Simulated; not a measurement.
## Levels of the vacancy V_F (site 1) in SnF4 (I4/mmm)

Aim: at which Fermi levels does V_F (site 1) in SnF4 (I4/mmm) change its charge? The model is a cell of 90 host atoms with 1 F taken out.

Program: an electronic-structure code. Level of theory: place-levels on r2SCANh runs: charge-transition levels and formation energies with image-charge correction and potential alignment at the atomic sites. Results are calculated unless marked as measured.

### 1. Starting point

The cell holds 89 atoms: 18 Sn and 71 F. Its edges and angles: a = 12.232 Å, b = 12.232 Å, c = 9.761 Å, α = 114.7°, β = 114.7°, γ = 90.0°. It derives from SnF4 (space group I4/mmm). Nearest the centre at fractional (0.587, 0.587, 0.760): Sn80 at 1.89 Å, F82 at 2.78 Å, F83 at 2.78 Å, F53 at 2.78 Å, F72 at 2.78 Å, F89 at 2.89 Å, F79 at 2.89 Å, F59 at 2.89 Å.

Structure file:

```xyz
89
Lattice="12.2324 0.0000 0.0000 0.0000 12.2324 0.0000 -4.0775 -4.0775 7.8757" Properties=species:S:1:pos:R:3 pbc="T T T"
Sn    0.0000    0.0000    0.0000
F     2.0387    2.0387    2.0509
F     0.0000    2.0387    0.0000
F     2.0387    0.0000    0.0000
F     0.0000    0.0000    1.8869
Sn   -2.0387   -2.0387    3.9379
F     0.0000    0.0000    5.9888
F    -2.0387    0.0000    3.9379
F     0.0000   -2.0387    3.9379
F    -2.0387   -2.0387    5.8248
Sn    0.0000    4.0775    0.0000
F     2.0387    6.1162    2.0509
F     0.0000    6.1162    0.0000
F     2.0387    4.0775    0.0000
F     0.0000    4.0775    1.8869
Sn   -2.0387    2.0387    3.9379
F     0.0000    4.0775    5.9888
F    -2.0387    4.0775    3.9379
F     0.0000    2.0387    3.9379
F    -2.0387    2.0387    5.8248
Sn    0.0000    8.1549    0.0000
F     2.0387   10.1936    2.0509
F     0.0000   10.1936    0.0000
F     2.0387    8.1549    0.0000
F     0.0000    8.1549    1.8869
Sn   -2.0387    6.1162    3.9379
F     0.0000    8.1549    5.9888
F    -2.0387    8.1549    3.9379
F     0.0000    6.1162    3.9379
F    -2.0387    6.1162    5.8248
Sn    4.0775    0.0000    0.0000
F     6.1162    2.0387    2.0509
F     4.0775    2.0387    0.0000
F     6.1162    0.0000    0.0000
F     4.0775    0.0000    1.8869
Sn    2.0387   -2.0387    3.9379
F     4.0775    0.0000    5.9888
F     2.0387    0.0000    3.9379
F     4.0775   -2.0387    3.9379
F     2.0387   -2.0387    5.8248
Sn    4.0775    4.0775    0.0000
F     6.1162    6.1162    2.0509
F     4.0775    6.1162    0.0000
F     6.1162    4.0775    0.0000
F     4.0775    4.0775    1.8869
Sn    2.0387    2.0387    3.9379
F     2.0387    4.0775    3.9379
F     4.0775    2.0387    3.9379
F     2.0387    2.0387    5.8248
Sn    4.0775    8.1549    0.0000
F     6.1162   10.1936    2.0509
F     4.0775   10.1936    0.0000
F     6.1162    8.1549    0.0000
F     4.0775    8.1549    1.8869
Sn    2.0387    6.1162    3.9379
F     4.0775    8.1549    5.9888
F     2.0387    8.1549    3.9379
F     4.0775    6.1162    3.9379
F     2.0387    6.1162    5.8248
Sn    8.1549    0.0000    0.0000
F    10.1936    2.0387    2.0509
F     8.1549    2.0387    0.0000
F    10.1936    0.0000    0.0000
F     8.1549    0.0000    1.8869
Sn    6.1162   -2.0387    3.9379
F     8.1549    0.0000    5.9888
F     6.1162    0.0000    3.9379
F     8.1549   -2.0387    3.9379
F     6.1162   -2.0387    5.8248
Sn    8.1549    4.0775    0.0000
F    10.1936    6.1162    2.0509
F     8.1549    6.1162    0.0000
F    10.1936    4.0775    0.0000
F     8.1549    4.0775    1.8869
Sn    6.1162    2.0387    3.9379
F     8.1549    4.0775    5.9888
F     6.1162    4.0775    3.9379
F     8.1549    2.0387    3.9379
F     6.1162    2.0387    5.8248
Sn    8.1549    8.1549    0.0000
F    10.1936   10.1936    2.0509
F     8.1549   10.1936    0.0000
F    10.1936    8.1549    0.0000
F     8.1549    8.1549    1.8869
Sn    6.1162    6.1162    3.9379
F     8.1549    8.1549    5.9888
F     6.1162    8.1549    3.9379
F     8.1549    6.1162    3.9379
F     6.1162    6.1162    5.8248
```

Known beforehand: the electronic dielectric constant, 2.51, and the static one, (10.99, 10.99, 4.03), computed on the host (DFPT, PBEsol).

The cell's shortest repeat is 9.8 Å.

### 2. The runs of each charge state

Levels follow from differences of total energies between charge states, each relaxed by itself.

Random displacements of about 0.08 Å break the site symmetry at the start, so that the relaxation can reach a distorted minimum if there is one. Forces are taken at the zone centre alone. The cell holds 1 electron more than the neutral one, with a uniform background that keeps it neutral on the whole.

One of the inputs; charge, spin and start change from state to state.

Input file qm1.relax/input.yaml:

```yaml
crystal:
  lattice:
    - [4.0774553, 0.0, 0.0]
    - [0.0, 4.0774553, 0.0]
    - [-2.03872765, -2.03872765, 3.93787305]
  atoms:
    - { symbol: Sn, position: [0.0, 0.0, 0.0] }
    - { symbol: F, position: [0.760413, 0.760413, 0.520825] }
    - { symbol: F, position: [0.0, 0.5, 0.0] }
    - { symbol: F, position: [0.5, 0.0, 0.0] }
    - { symbol: F, position: [0.239587, 0.239587, 0.479175] }
  supercell: [3, 3, 2]
  defects: [{ vacancy: 46 }]
total_charge: -1
basis:
  ecutwfc: 500
  xc_grid: 2
hamiltonian:
  xc: r2scan
kpoints:
  mp_grid: { grid: [1, 1, 1] }
scf:
  occupations: { method: fixed }
  max_iter: 80
output:
  forces: true
  charged_corrections:
    epsilon: 2.51
    static_epsilon: [10.99, 10.99, 4.03]
    defect_position: [0.585203, 0.585203, 0.755609]
relax:
  f_tol: 0.02
  max_steps: 60
  random_displacement: { amplitude: 0.08, seed: 7774 }
checkpoint:
  write: "../qm1.relax.run"
  compress: false
  write_wavefunctions: true
  write_every: 100000
```

Launch:

```console
> dft run input.yaml --threads 32 --pin off --max-ram 131891MiB --backend cuda --events-out ev --progress --plain --runs-dir out
```

Exact exchange opens the gap and lessens the self-interaction that spreads bound carriers; this run is a single point that starts from the saved hybrid relaxation.

The run of this state that the levels use, under r2SCANh:

Input file qm1.hyb/input.yaml:

```yaml
crystal:
  checkpoint: "../qm1.hrelax.run"
  host: checkpoint
total_charge: -1
basis:
  ecutwfc: 500
  xc_grid: 2
hamiltonian:
  xc: r2scanh
kpoints:
  mp_grid: { grid: [1, 1, 1] }
scf:
  occupations: { method: fixed }
  max_iter: 80
output:
  forces: true
  charged_corrections:
    epsilon: 2.51
    static_epsilon: [10.99, 10.99, 4.03]
    defect_position: [0.585203, 0.585203, 0.755609]
  eigenvalues: true
  eigenstates: { localisation: true }
checkpoint:
  read: "../qm1.hrelax.run"
  write: "../qm1.hyb.run"
  compress: false
  write_wavefunctions: false
  write_every: 100000
```

Relaxations under r2SCAN at the zone centre alone; times on 1 × NVIDIA GB200 with 32 threads of Arm Neoverse V2, shared host:

```
charge  moment (μB)  occupations    outcome  steps  largest displacement against the far atoms (Å)   time
    −1            0        fixed  converged      7                                            0.35  5.7 s
     0            1        fixed  converged      4                                            0.13  5.6 s
    +1            0        fixed  converged      7                                            0.55  5.4 s
```

Relaxations under r2SCANh at the zone centre alone; times on 1 × NVIDIA GB200 with 32 threads of Arm Neoverse V2, shared host:

| charge | moment (μB) | occupations | outcome | steps | largest displacement against the far atoms (Å) | time |
| --- | --- | --- | --- | --- | --- | --- |
| −1 | 0 | fixed | converged | 3 | 0.35 | 16 s |
| 0 | 1 | fixed | converged | 3 | 0.13 | 25 s |
| +1 | 0 | fixed | converged | 4 | 0.53 | 20 s |

Single points under r2SCANh at the zone centre alone; times on 1 × NVIDIA GB200 with 32 threads of Arm Neoverse V2, shared host:

| charge | moment (μB) | occupations | outcome | time |
| --- | --- | --- | --- | --- |
| −1 | 0 | fixed | converged | 5.7 s |
| 0 | 1 | fixed | converged | 14 s |
| +1 | 0 | fixed | converged | 5.8 s |

Distances (Å) from the ideal centre to the nearest atoms after relaxation with r2SCANh:

```csv
charge,moment (μB),1.,2.,3.,4.,5.,6.
−1,0,Sn 1.53,F 2.84,F 2.84,F 2.84,F 2.84,F 2.85
0,1,Sn 1.90,F 2.76,F 2.77,F 2.77,F 2.77,F 2.83
+1,0,Sn 2.42,F 2.67,F 2.67,F 2.68,F 2.68,F 2.70
```

### 3. place-levels, r2SCAN

r2SCAN is run to see how far the result rests on the functional, though not on the errors that semilocal functionals share.

qm1.semi/input.yaml, as its differences from qm1.hyb/input.yaml of step 2:

```diff
@@ -1,3 +1,3 @@
 crystal:
-  checkpoint: "../qm1.hrelax.run"
+  checkpoint: "../qm1.relax.run"
   host: checkpoint
@@ -8,3 +8,3 @@
 hamiltonian:
-  xc: r2scanh
+  xc: r2scan
 kpoints:
@@ -23,4 +23,4 @@
 checkpoint:
-  read: "../qm1.hrelax.run"
-  write: "../qm1.hyb.run"
+  read: "../qm1.relax.run"
+  write: "../qm1.semi.run"
   compress: false
```

Run time: 1.9 s. Hardware: 1 × NVIDIA GB200 with 32 threads of Arm Neoverse V2, shared host; peak memory 1.6 GiB.

Input file levels.semi.yaml:

```yaml
host:
  run: host.semi.run
states: [qm1.semi.run, q0_M1.semi.run, qp1.semi.run]
geometry_from:
  qm1.semi.run: qm1.relax.run
  q0_M1.semi.run: q0_M1.relax.run
  qp1.semi.run: qp1.relax.run
chemical_potentials:
  F:
    energy: -806.855705
    dataset: <sha256 of the dataset>
```

Launch:

```console
> dft place-levels levels.semi.yaml -- --threads 32 --pin off --max-ram 131891MiB
```

Numbers of over 12 decimals in the logs are rounded to 6 here.

Log:

```text
(+1/0) 3.107 eV above the valence edge, 1.093 eV under the conduction edge
(0/-1) 3.502 eV above the valence edge, 0.697 eV under the conduction edge
formation energy of charge +1: +0.789 eV with the Fermi level at the valence edge
formation energy of charge 0: +3.896 eV with the Fermi level at the valence edge
formation energy of charge -1: +7.398 eV with the Fermi level at the valence edge
  edges by r2scan, gap 4.199 eV; the host is sampled to repeats of 9.76 Å
[... the lines on each state left out ...]
```

Wall time 0.18 s (32 threads).

Under r2SCAN the gap is 4.20 eV, (+1/0) 3.11, (0/−1) 3.50 eV.

### 4. Another choice

The levels are placed again with one choice changed, to see how much they rest on it.

levels.semi.try.yaml is levels.semi.yaml with these lines changed:

```diff
+epsilon: 2.51
+static_epsilon: 2.51
```

Launch:

```console
> dft place-levels levels.semi.try.yaml -- --threads 32 --pin off --max-ram 131891MiB
```

Log:

```text
(+1/0) 2.748 eV above the valence edge, 1.452 eV under the conduction edge
(0/-1) 3.869 eV above the valence edge, 0.331 eV under the conduction edge
formation energy of charge +1: +1.144 eV with the Fermi level at the valence edge
formation energy of charge 0: +3.892 eV with the Fermi level at the valence edge
formation energy of charge -1: +7.761 eV with the Fermi level at the valence edge
  edges by r2scan, gap 4.199 eV; the host is sampled to repeats of 9.76 Å
[... the lines on each state left out ...]
```

The job ended after 0.16 s (32 threads of Arm Neoverse V2, shared host).

The change: the electronic dielectric constant for relaxed ions.

Levels in eV above the valence top; the changed ones are not the defect's:

|  | gap (eV) | (+1/0) | (0/−1) |
| --- | --- | --- | --- |
| changed | 4.20 | 2.75 | 3.87 |
| as set up | 4.20 | 3.11 | 3.50 |

The largest shift is 0.37 eV.

### 5. place-levels, r2SCANh

A charged cell interacts with its images and the background, and its potential has another zero than the host's. place-levels removes the first by a point-charge model, screened by the static dielectric constant since the ions have relaxed around the charge, and the second by comparing potentials at atoms far from the defect.

The host is a run of the defect-free crystal in the same cutoffs, grids and k-points, so that basis and sampling errors cancel in part in the differences. The host is run in a cell of 5 atoms on a matching mesh. Its band edges are searched through the zone by a band path, so the gap is smaller than, or equal to, that on the mesh.

Input file levels.hyb.yaml:

```yaml
host:
  run: host.hyb.run
states: [qm1.hyb.run, q0_M1.hyb.run, qp1.hyb.run]
geometry_from:
  qm1.hyb.run: qm1.hrelax.run
  q0_M1.hyb.run: q0_M1.hrelax.run
  qp1.hyb.run: qp1.hrelax.run
```

Launch:

```console
> dft place-levels levels.hyb.yaml -- --threads 32 --pin off --max-ram 131891MiB
```

Log:

```text
(+1/0) 3.826 eV above the valence edge, 1.456 eV under the conduction edge
(0/-1) 4.291 eV above the valence edge, 0.991 eV under the conduction edge
  edges by r2scanh, gap 5.283 eV; the host is sampled to repeats of 9.76 Å
  the defect's cells are sampled to repeats of 9.76 Å, like sampling
  charge +1: -166205.4781 eV with its correction of +0.159 eV, at epsilon [10.99, 10.99, 4.03], aligned at sites: -0.0879 eV, mean over 62 atomic sites at or beyond 4.88 Å from the host's site at [0.5868, 0.5868, 0.7604] by the defect at [0.5852, 0.5852, [...]
  charge 0: +0.000 eV for its dipole among its images, +0.004 omitted
  charge -1: -166194.9482 eV with its correction of +0.318 eV, at epsilon [10.99, 10.99, 4.03], aligned at sites: -0.0713 eV, mean over 62 atomic sites at or beyond 4.88 Å from the host's site at [0.5868, 0.5868, 0.7604] by the defect at [0.5852, 0.5852, [...]
  of the host: a hybrid's levels can ripple along a path where its exchange mesh is coarse, and an extremum then takes the crest, of which none of its warnings tells: converge the edges in the exchange mesh (kpoints.mp_grid)
  of states[2] (qp1.hyb.run): its energy less the host's errs by more the larger the cell: their exchange is not summed between the same points (point_sum); [...]
  of states[1] (q0_M1.hyb.run): its energy less the host's errs by more the larger the cell: their exchange is not summed between the same points (point_sum); [...]
  of states[0] (qm1.hyb.run): its energy less the host's errs by more the larger the cell: their exchange is not summed between the same points (point_sum); [...]
```

Run time: 0.19 s. Hardware: 32 threads.

Under r2SCANh the gap is 5.28 eV, (+1/0) 3.83, (0/−1) 4.29 eV.

Levels between the charges placed, in eV above the valence top:

```
         gap (eV)  (+1/0)  (0/−1)
r2SCANh      5.28    3.83    4.29
```

Corrections by state:

```csv
charge,moment (μB),image terms and alignment (eV),band filling (eV),ε used,"over the lowest of its charge, as the program ranks them, band filling apart (eV)"
+1,0.0,0.159,-,"principal values (4.03, 10.99, 10.99)",0.000
0,1.0,0.000,-,-,0.000
−1,0.0,0.318,-,"principal values (4.03, 10.99, 10.99)",0.000
```

From the program's caveats on the states, each cut to its opening words:

- charge +1, 0 (1 μB), −1: its energy less the host's errs by more the larger the cell: their exchange is not summed between the same points
- charge +1, −1: how wide its charge is, is not read beside other atoms or cores, and a band state would take no correction
- charge +1, 0 (1 μB), −1: its only k-point is the zone centre, where a defect's energies can be off by tenths of an eV or more
- charge +1: its sublattices stand up to 0.0173 Å off the host's, which by the two runs' forces adds about -0.03 eV to its energy against the host's, and moves the band [...]
- charge +1: its displacements don't fall off away from the defect: farther atoms stand 0.038 Å off the host's places
- charge 0 (1 μB): its sublattices stand up to 0.0078 Å off the host's, which by the two runs' forces adds about -0.02 eV to its energy against the host's, and moves the band [...]
- charge 0 (1 μB): flagged: stability check not made
- charge −1: its alignment with the host at atomic sites is doubtful: the mean over the far sites moves by +0.0620 eV from their farther parts to their nearer, more than [...]
- charge −1: its sublattices stand up to 0.0094 Å off the host's, which by the two runs' forces adds about -0.02 eV to its energy against the host's, and moves the band [...]
- charge −1: its displacements don't fall off away from the defect: farther atoms stand 0.03 Å off the host's places

### 6. Side by side

Levels between neighbouring charges, in eV above each run's own valence top:

```csv
,gap (eV),(+1/0),(0/−1),GPU time a state at this stage (restarts are quicker than cold starts)
"r2SCAN, zone centre alone",4.20,3.11,3.50,3.1 s
"r2SCANh, zone centre alone",5.28,3.83,4.29,8.5 s
```

### 7. Results

* gap of the host: 5.28 eV (r2SCANh)
* level (plus 1/0): 3.83 eV above the valence top
* level (0/minus 1): 4.29 eV above the valence top
* lowest of the charges placed, just above the valence top (0.02 eV): +1
* lowest of the charges placed, just below the conduction bottom (0.02 eV): −1

In words: Of the charges placed (−1, 0 and +1), the lowest changes at 3.83 eV (+1/0) and 4.29 eV (0/−1) above the valence top, in a gap of 5.28 eV. Charges above +1 and below −1 were not placed, so these runs say nothing of levels that involve them. States placed: +1 at 0 μB; 0 at 1 μB; −1 at 0 μB. Other spin states or structures, where not listed, weren't placed. The program doubts the alignment of potentials for at least one state, a sign that the cell is small. Keep in mind: sampling at the zone centre alone can move energies of charged and open-shell states by tenths of an eV or more in cells of this size; spin–orbit coupling, which can matter with heavy atoms, is left out.

[Logs are printed without paths, hosts, clocks, repeated set-up lines and the standing remarks that a program may print on its own settings, such as how far it seeks lower states.]

[Hosts, paths, dates, database ids (printed as entryN), source tags and the programs' standing remarks are cut or masked in the printed files.]

[Where a table of states has a column of steps, it counts the stored structures, which are thinned; the runs took as many ionic steps or more.]

[A defect's name tells the site on which it was built; relaxed atoms can leave that site.]

[For some hosts the program warned that the k-mesh of the response run may be too coarse for force constants and the static dielectric constant; such warnings are not shown here.]
